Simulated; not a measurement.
# Charge state 0 of Zr_La in LaOF (P4/nmm), part 2 of 2

How does the lattice of LaOF (P4/nmm) respond to Zr_La at charge 0, and which states lie at the filling edge? The model is a cell of 24 host atoms with 1 La taken out and 1 Zr put in.

Plane-wave PAW DFT, r2SCAN; relaxation and single points of a defect supercell.

So far: The starting structure; Relaxing the atoms, r2SCAN.

## Step 3: Single point

Level of this step: plane-wave PAW DFT, r2SCAN; single point of a neutral defect supercell on the structure relaxed with r2SCAN.

Defect states can disperse in a cell of this size, so the energy is taken again at a 2×2×2 shifted mesh, on the relaxed structure. This run also reports how far each state near the gap is spread, and the spin density at the nuclei.

The sampling is now a 2×2×2 shifted mesh.

q0_M1.point/input.yaml

```yaml
crystal:
  checkpoint: "../q0_M1.relax.run"
  host: checkpoint
basis:
  ecutwfc: 500
  xc_grid: 2
hamiltonian:
  xc: r2scan
kpoints:
  mp_grid: { grid: [2, 2, 2], shift: [0.5, 0.5, 0.5] }
magnetization:
  spin_polarized: true
  initial_magnetization: 1
  spin_locking: { lock_magnetization: hard }
scf:
  occupations: { method: fermi_dirac, width: 0.01 }
  max_iter: 100
output:
  forces: true
  eigenvalues: true
  charged_corrections:
    epsilon: [3.78, 3.78, 3.33]
    static_epsilon: [17.99, 17.99, 12.96]
    defect_position: [0.357853, 0.607853, 0.25]
  eigenstates: { localisation: true }
  populations: true
  efg: {}
  band_densities: [{ bands: [v1, v1] }, { bands: [c1, c1] }]
  write_density: true
  write_potential: true
  volumetric_format: npy
checkpoint:
  read: "../q0_M1.relax.run"
  write: "../q0_M1.point.run"
  compress: false
  write_wavefunctions: false
  write_every: 100000
```

The run is started by

```bash
$ dft run input.yaml --threads 4 --pin off --max-ram 13189MiB --backend cpu --events-out ev --progress --plain --runs-dir out
```

Numbers of over 12 decimals in the logs are rounded to 6 here.

The log of the run:

```text
[...]
crystal.checkpoint: the structure is that of <dir>, a `relax` run, at its step 8: its result, under r2scan at a charge of 0 e; 24 atoms read, 0 with a starting moment; crystal.structure_sha256 for this input is
La: projections on atomic orbitals take those of the free atom [Kr 4d10] 4f0 5s2 5p6 5d1 6s2, of charge +0.00 (hamiltonian.pseudopotentials.projection_atoms); the dataset's partial waves leave at most 1.9e-5 of an orbital's norm unspanned inside its sphere
Zr, La: output.efg is read without spin–orbit coupling, which moves field gradients at and beside such atoms by some per cent and up to a factor of two; PAW files take it under magnetization.noncollinear and magnetization.spin_orbit
[...]
Crystal: 24 atoms, lattice volume = 387.280 Å³
Basis set: ecut = 500 eV, 9809 PW (Γ), exchange–correlation on 120×120×120 points (8 copies of the dense FFT grid, shifted against one another)
Bands: 121, of which v1, the nominal top of the filled ones, is band 97 counted from 1 (96 counted from 0)
Symmetry: 1 space group operations
[...]
k-points: 4 of 8 (time reversal used)
[...]
Stability of the state it starts from, as read at its close in the collinear treatment: not read, because the mixer in use, unlike msr1, does not test its closes by its own steps (another_mixer); its run was given moments
Starting moments: Σ|m| = 1 μB on 24 of 24 sites; this step starts from the density that it was given
[...]
SCF iter  10: F=-59127.672262 eV  HF=-59127.672262 eV  |F-HF|=2.25e-8  |Δ(HF+E_count)|=   9.59e-8  Δρ=1.59e-6 (↑1.59e-6 ↓1.52e-6)  dr2=3.04e-8  dr2_τ=4.24e-10  dr2_m=3.95e-10  M=1.000 μB ∫|m|=1.039 μB  ethr=4.44e-11  ⟨swp⟩=10.0  Hψ=6488  notcnv=0
SCF 1 converged in 10 iterations: F = -59127.672262 eV  dr2 = 3.04e-8
[...]
this state was not tested for a lower state beside it, because the mixer in use, unlike msr1, does not test its closes by its own steps (another_mixer; see scf.mixing.algorithm and scf.lower_state_search)
SCF converged after 10 iterations
Magnetization: 1.0000 μB (97.0000 up, 96.0000 down)
Absolute magnetization: 1.0473 μB (∫|ρ↑−ρ↓|, with the PAW one-centre terms)
[...]
Per-site moments (μB) at R_I (Å): [(0.00529248, 0.991471), (0.254972, 0.860662), (0.00109649, 0.993492), [... 21 left out ...]
Free energy (F): -59127.672262 eV
[...]
Internal energy: -59127.672262 eV  (E = F + TS)
E sigma→0 (E₀):  -59127.672262 eV
Fermi energy:    11.598095 (↑ 11.784304, ↓ 9.774678) eV
[...]
--- Forces (eV/Å), atoms counted from 1 ---
  atom   1  La    -0.00015584     0.00003900    -0.12915641
  atom   2  Zr     0.00022355     0.00028692    -0.30969968
  [... 2 atoms left out ...]
  atom   5  La    -0.02714852     0.02736630    -0.07014677
  [... 3 atoms left out ...]
  atom   9  O      0.10701073    -0.00003132     0.22839402
  atom  10  O     -0.10693179     0.00000548     0.22848448
  [... 3 atoms left out ...]
  atom  14  O      0.00017023     0.10562487     0.22910984
  [... 1 atom left out ...]
  atom  16  O      0.00020334    -0.10622111     0.22940944
  [... 1 atom left out ...]
  atom  18  F     -0.00018314    -0.01041335    -0.02839755
  [... 1 atom left out ...]
  atom  20  F     -0.00018138     0.01050750    -0.02793138
  [... 2 atoms left out ...]
  atom  23  F      0.01139946     0.00017034    -0.02719760
  atom  24  F     -0.01137111     0.00014752    -0.02683012
  max |Σ_I F_I| component: 1.69e-3 eV/Å
--- PAW observables at the nuclei: V_zz in 10²¹ V/m², potentials from the cell's mean, atoms counted from 1 ---
  [... 2 lines on atoms farther from the defect left out ...]
  atom   2  Zr V_zz =   +17.756351   η = 0.0016   by run symmetry: allowed
            electrostatic potential = -5923.652539 V   contact ρ = 490165.379720 e/Å³   contact ρ_s (e/Å³): all electrons +6.373482, valence +6.983437
  [... 4 lines on atoms farther from the defect left out ...]
  atom   5  La V_zz =    +2.510400   η = 0.4120   by run symmetry: allowed
[...]
atom   9  O  V_zz =    +1.121546   η = 0.1649   by run symmetry: allowed
[...]
atom  10  O  V_zz =    +1.121574   η = 0.1644   by run symmetry: allowed
[...]
atom  14  O  V_zz =    +1.119372   η = 0.1661   by run symmetry: allowed
[...]
atom  16  O  V_zz =    +1.119414   η = 0.1663   by run symmetry: allowed
[...]
atom  18  F  V_zz =    -0.730493   η = 0.2891   by run symmetry: allowed
[...]
atom  20  F  V_zz =    -0.730177   η = 0.2892   by run symmetry: allowed
[...]
atom  23  F  V_zz =    -0.726394   η = 0.2869   by run symmetry: allowed
[...]
atom  24  F  V_zz =    -0.725810   η = 0.2868   by run symmetry: allowed
[...]
--- Band table (eV; the first three rows and the last of 8) ---
[...]
[... further k-points left out ...]
--- Löwdin populations: 24 sites ---
  site symbol       q [e]    m [muB]
     0     La      9.8616     0.0181
     1     Zr     10.7182     0.7812
  [... 2 atoms left out ...]
     4     La      9.8792     0.0275
  [... 3 atoms left out ...]
     8      O      6.6313     0.0055
     9      O      6.6313     0.0055
  [... 3 atoms left out ...]
    13      O      6.6313     0.0054
  [... 1 atom left out ...]
    15      O      6.6313     0.0054
  [... 1 atom left out ...]
    17      F      7.4850     0.0055
  [... 1 atom left out ...]
    19      F      7.4851     0.0055
  [... 2 atoms left out ...]
    22      F      7.4853     0.0055
    23      F      7.4854     0.0055
  spilling = 0.002377 (of n_electrons = 193.000000)
--- Band densities, each state counted as filled ---
  window                                       electrons  max residual (eV)  cut levels
  bands: [v1, v1]                    1.000000 + 1.000000             4.1e-4           0
  bands: [c1, c1]                    1.000000 + 1.000000             2.0e-4           0
```

Elapsed: 63 s, on 4 threads of Arm Neoverse V1, shared host; peak memory 1.9 GiB.

Under r2SCAN at a 2×2×2 shifted mesh the largest force component on this structure is 0.31 eV/Å, so it isn't at rest in these settings.

From eigenstates.tsv, first k-point; energies on the run's zero. The participation number counts the atoms that a state is spread over, of 24; bands count from 0.

```tsv
spin	band	energy (eV)	occupation	participation	largest share on	share
down	90	6.442	1.00	10.1	O11	0.16
down	91	6.480	1.00	6.6	O11	0.19
down	92	7.223	1.00	10.1	O9	0.11
down	93	7.305	1.00	9.3	O11	0.15
down	94	7.305	1.00	9.3	O13	0.15
down	95	7.339	1.00	9.4	O11	0.14
down	96	12.488	0.00	9.4	Zr2	0.27
down	97	12.681	0.00	14.7	La5	0.09
down	98	12.754	0.00	16.4	La3	0.10
down	99	12.754	0.00	16.4	La3	0.10
down	100	12.935	0.00	15.1	La3	0.10
up	91	6.475	1.00	6.3	O11	0.20
up	92	7.203	1.00	10.1	O11	0.11
up	93	7.300	1.00	9.3	O11	0.16
up	94	7.300	1.00	9.3	O13	0.16
up	95	7.336	1.00	9.4	O11	0.14
up	96	10.986	1.00	3.0	Zr2	0.57
up	97	12.655	0.00	15.8	La5	0.09
up	98	12.721	0.00	16.8	Zr2	0.10
up	99	12.721	0.00	16.8	Zr2	0.10
up	100	12.831	0.00	14.6	La4	0.11
up	101	12.986	0.00	10.2	La4	0.21
```

Under r2SCAN at the first k-point of a 2×2×2 shifted mesh, the highest filled state is spin up, spread over 3 of 24 atoms, and the lowest empty one, 1.50 eV above it, is spin down, spread over 9 of 24 atoms.

Löwdin populations of the atoms near the centre, and their excess over far atoms of the same element, which can also hold differences between inequivalent host sites (the log counts sites from 0):

```tsv
atom	distance from the centre (Å)	electrons	excess
Zr2	0.57	10.718	-
O16	2.33	6.631	0.042
O9	2.33	6.631	0.042
O10	2.33	6.631	0.042
O14	2.33	6.631	0.042
F24	2.76	7.485	0.016
F20	2.76	7.485	0.016
F23	2.76	7.485	0.016
```

The largest moments in the atoms' spheres: Zr2 0.25, O9 0.01, O10 0.01, O16 0.01, O14 0.01, F24 0.01 μB.

Contact couplings A = (2/3) μ0 ge μB gN μN ρs / (2S h), for each element's most abundant magnetic isotope:

```tsv
atom	isotope	distance from the centre (Å)	contact spin density (e/Å³)	A (MHz)
Zr2	91Zr	0.57	6.37	-394.1
F24	19F	2.76	0.174	108.5
F23	19F	2.76	0.174	108.4
F20	19F	2.76	0.173	107.9
F18	19F	2.76	0.173	107.8
La1	139La	4.08	0.393	37.1
La4	139La	4.07	0.393	37.0
F21	19F	4.63	0.0278	17.3
F22	19F	4.63	0.0278	17.3
F19	19F	4.63	0.0278	17.3
```

Spin density in the ac plane at fractional y = 0.608, through the centre, with atoms of Zr and La within 0.45 Å of it.

Values in e/Å³, 12 rows by 16 columns, each cell a mean:
```
0.00 0.00 0.00 0.00 0.00 0.00 0.00 0.00 0.00 0.00 0.00 0.00 0.00 0.00 0.00 0.00
0.00 0.00 0.00 0.00 0.00 0.00 0.00 0.00 0.00 0.00 0.00 0.00 0.00 0.00 0.00 0.00
0.00 0.00 0.00 0.00 0.00 0.00 0.00 0.00 0.00 0.00 0.00 0.00 0.00 0.00 0.00 0.00
0.00 0.00 0.00 0.00 0.00 0.00 0.00 0.00 0.00 0.00 0.00 0.00 0.00 0.00 0.00 0.00
0.00 0.00 0.00 0.00 0.00 0.00 0.00 0.00 0.00 0.00 0.00 0.00 0.00 0.00 0.00 0.00
0.00 0.00 0.00 0.00 0.00 0.00 0.00 0.00 0.00 0.00 0.00 0.00 0.00 0.00 0.00 0.00
0.00 0.00 0.00 0.00 0.00 0.00 0.01 0.01 0.00 0.00 0.00 0.00 0.00 0.00 0.00 0.00
0.00 0.00 0.00 0.00 0.01 0.05 0.06 0.01 0.01 0.00 0.00 0.00 0.00 0.00 0.00 0.00
0.00 0.00 0.00 0.01 0.07 0.09 0.15 0.08 0.02 0.00 0.00 0.00 0.00 0.00 0.00 0.00
0.00 0.00 0.00 0.04 0.03 0.15 0.16 0.05 0.01 0.00 0.00 0.00 0.00 0.00 0.00 0.00
0.00 0.00 0.00 0.00 0.02 0.04 0.03 0.01 0.00 0.00 0.00 0.00 0.00 0.00 0.00 0.00
0.00 0.00 0.00 0.00 0.01 0.01 0.00 0.00 0.00 0.00 0.00 0.00 0.00 0.00 0.00 0.00
```
Columns run along a (8.2 Å), rows up along c (8.2 Å). Atoms in or near the plane, at fractional coordinates: Zr at (0.31, 0.25), La at (0.86, 0.75), La at (0.39, 0.76), La at (0.89, 0.25).

Valence density in the ac plane at fractional y = 0.608, through the centre, with atoms of Zr and La within 0.45 Å of it. It is the smooth field of the valence electrons, not physical close to the nuclei.

Values in e/Å³, 12 rows by 16 columns, each cell a mean:
```
0.2 0.1 0.1 0.2 0.1 0.1 0.1 0.2 0.2 0.1 0.2 0.3 0.2 0.1 0.2 0.3
0.4 0.1 0.2 0.2 0.1 0.3 0.7 0.9 0.5 0.2 0.3 0.3 0.3 0.6 1.1 1.0
0.4 0.1 0.1 0.1 0.5 1.3 1.5 1.6 0.7 0.2 0.1 0.2 0.9 1.5 1.5 1.5
0.2 0.2 0.1 0.3 1.1 1.6 1.5 1.1 0.4 0.2 0.2 0.5 1.5 1.5 1.4 0.8
0.6 0.6 0.2 0.3 0.8 1.0 0.7 0.4 0.7 0.6 0.3 0.4 0.9 0.9 0.4 0.2
0.7 0.4 0.1 0.1 0.2 0.2 0.2 0.6 0.9 0.5 0.1 0.1 0.2 0.1 0.1 0.4
0.2 0.1 0.2 0.3 0.3 0.2 0.3 0.4 0.3 0.1 0.1 0.2 0.2 0.1 0.1 0.2
0.4 0.2 0.3 0.4 0.8 2.1 2.1 0.6 0.1 0.1 0.1 0.2 0.1 0.3 0.7 0.8
0.6 0.2 0.2 0.7 3.0 4.0 2.4 0.4 0.1 0.0 0.1 0.1 0.5 1.3 1.6 1.5
0.3 0.3 0.3 0.8 2.1 1.7 0.5 0.1 0.1 0.1 0.1 0.3 1.2 1.6 1.5 1.1
0.7 0.8 0.4 0.2 0.2 0.1 0.1 0.1 0.3 0.5 0.2 0.3 0.9 1.1 0.7 0.4
0.8 0.5 0.1 0.1 0.1 0.0 0.1 0.3 0.6 0.4 0.1 0.2 0.2 0.2 0.2 0.4
```
Columns run along a (8.2 Å), rows up along c (8.2 Å). Atoms in or near the plane, at fractional coordinates: Zr at (0.31, 0.25), La at (0.86, 0.75), La at (0.39, 0.76), La at (0.89, 0.25).

Electrostatic potential energy in the ac plane at fractional y = 0.608, through the centre, with atoms of Zr and La within 0.45 Å of it. With pseudopotentials it is smooth inside the atoms' cores, unlike the true potential.

Ten even steps from '_' (-38 eV) to '@' (14 eV), each cell a mean:
```
@@@@@@@@@@@@@@@@@@@@@@@@@@@@@@@@@@@@@@@@@@@@@@
%%@@@@@@@@@@@@@@@@%%%%%%%%@@@@@@@@@@@@@@%%####
##%%@@@@@@@@@@@@%%******##%%@@@@@@@@%%##++==++
**%%@@@@@@@@%%##++::..--**%%@@@@@@%%**--..__::
**%%@@@@@@@@##==______::**%%@@@@@@##::__::....
##@@@@@@@@%%++..::--__::##@@@@@@%%==__==++..::
%%@@@@@@@@##::__::....++%%@@@@@@##::__--....++
@@@@@@@@%%**::____..==%%@@@@@@%%**::____..++%%
@@@@@@@@%%##==::--++%%@@@@@@@@%%##++--==**%%@@
%%%%@@@@%%%%######%%@@@@%%@@@@@@%%####%%%%@@@@
@@@@@@@@@@@@%%%%@@@@@@%%%%@@@@@@@@@@@@@@@@@@@@
@@@@@@@@@@@@@@@@@@@@@@@@@@@@@@@@@@@@@@@@@@@@@@
@@@@@@@@@@@@@@@@%%%%%%%%@@@@@@@@@@@@@@@@@@@@@@
%%%%@@@@@@@@%%##++++**%%@@@@@@@@@@@@@@@@%%%%##
**%%@@@@@@%%++::__..++##@@@@@@@@@@@@@@##**====
++%%@@@@%%**..______++%%@@@@@@@@@@@@##==..__..
++%%@@@@##--______::##%%@@@@@@@@@@##==__..____
**%%@@%%##::____..**%%@@@@@@@@@@%%**....--....
%%@@@@%%##==::--**%%@@@@@@@@@@@@##==__......++
@@@@@@@@%%##**##%%@@@@@@@@@@@@@@##==..__..++%%
@@%%@@@@%%%%%%@@@@@@@@@@@@@@@@@@%%**====**%%@@
%%%%@@@@@@@@@@@@@@@@@@@@@@@@@@@@%%%%##%%%%@@@@
@@@@@@@@@@@@@@@@@@@@@@@@@@@@@@@@@@@@@@@@@@@@@@
```
Columns run along a (8.2 Å; values clipped at the 3rd and 97th percentile), rows up along c (8.2 Å). Atoms in or near the plane, at fractional coordinates: Zr at (0.31, 0.25), La at (0.86, 0.75), La at (0.39, 0.76), La at (0.89, 0.25).

## Step 4: A series in cutoff

q0_M1.s0/input.yaml

```yaml
crystal:
  checkpoint: "../q0_M1.relax.run"
  host: checkpoint
basis:
  ecutwfc: 300
  xc_grid: 2
hamiltonian:
  xc: r2scan
kpoints:
  mp_grid: { grid: [2, 2, 2], shift: [0.5, 0.5, 0.5] }
magnetization:
  spin_polarized: true
  initial_magnetization: 1
  spin_locking: { lock_magnetization: hard }
scf:
  occupations: { method: fermi_dirac, width: 0.01 }
  max_iter: 100
output:
  forces: true
  eigenvalues: true
  charged_corrections:
    epsilon: [3.78, 3.78, 3.33]
    static_epsilon: [17.99, 17.99, 12.96]
    defect_position: [0.357853, 0.607853, 0.25]
checkpoint:
  write: "../q0_M1.s0.run"
  compress: false
  write_wavefunctions: false
  write_every: 100000
```

Single points on the same structure, on Arm Neoverse V1, shared host:

```tsv
setting	threads	energy less the last (eV)	largest force (eV/Å)	SCF cycles	time	peak memory (GiB)
300	4	8.5397	0.305	16	38 s	1.1
380	4	0.5006	0.297	16	51 s	1.4
460	4	0.1281	0.309	16	66 s	1.7
600	4	0.0353	0.310	16	1.7 min	2.4
700	4	0.0072	0.311	17	2.1 min	2.8
800	4	0.0000	0.311	16	2.4 min	3.4
```

From the caveats of place-levels on the r2SCAN run of this state at a 2×2×2 shifted mesh, each cut to its opening words:

- charge 0 (1 μB): its alignment with the host at atomic sites is doubtful: the cell is too small to show whether the defect's potential has decayed: take a larger one
- charge 0 (1 μB): flagged: stability check not made

## Step 5: What came out

```json
{"charge": "0", "total moment": "1.00 μB, locked in the input", "energy gained in the first finished relaxation of this state as set up": "1.24 eV, from the randomly displaced start", "largest displacement from the ideal sites": "0.57 Å", "neighbours of Zr2": "O 2.09, O 2.09, O 2.09, O 2.09, F 3.14, F 3.14, F 3.15, F 3.15 Å", "move of Zr2 off its site": "0.57 Å", "highest filled state at the first k-point": "spin up, spread over 3 of 24 atoms", "lowest empty state at the first k-point": "1.50 eV above it, spin down, spread over 9 of 24 atoms"}
```

At charge 0 the cell relaxes by 1.24 eV from its start (a figure that depends in part on that start) in its first finished relaxation; after the last one (r2SCAN) atoms stand up to 0.57 Å from the ideal sites; at the first k-point the highest filled state is spread over 3 of 24 atoms and the lowest empty one lies 1.50 eV above it. place-levels (r2SCAN) holds charge 0 at 1 μB, and puts (+1/0) at 4.27 eV above the valence top, with a gap of 5.05 eV. The energy fell by 1.236 eV from the randomly displaced start; against the sites as typed, Zr2 ends farthest off, by 0.57 Å, once the mean shift is taken out. Keep in mind: the images are only 8.2 Å apart; r2SCAN makes the gap too small and tends to spread out bound carriers; spin–orbit coupling, which can matter with heavy atoms, is left out; force components of up to 0.31 eV/Å remain in a run at the final settings.

[Logs are printed without paths, hosts, clocks, repeated set-up lines and the standing remarks that a program may print on its own settings, such as how far it seeks lower states.]

[Hosts, paths, dates, database ids (printed as entryN), source tags and the programs' standing remarks are cut or masked in the printed files.]

[A defect's name tells the site on which it was built; relaxed atoms can leave that site.]

[For some hosts the program warned that the k-mesh of the response run may be too coarse for force constants and the static dielectric constant; such warnings are not shown here.]
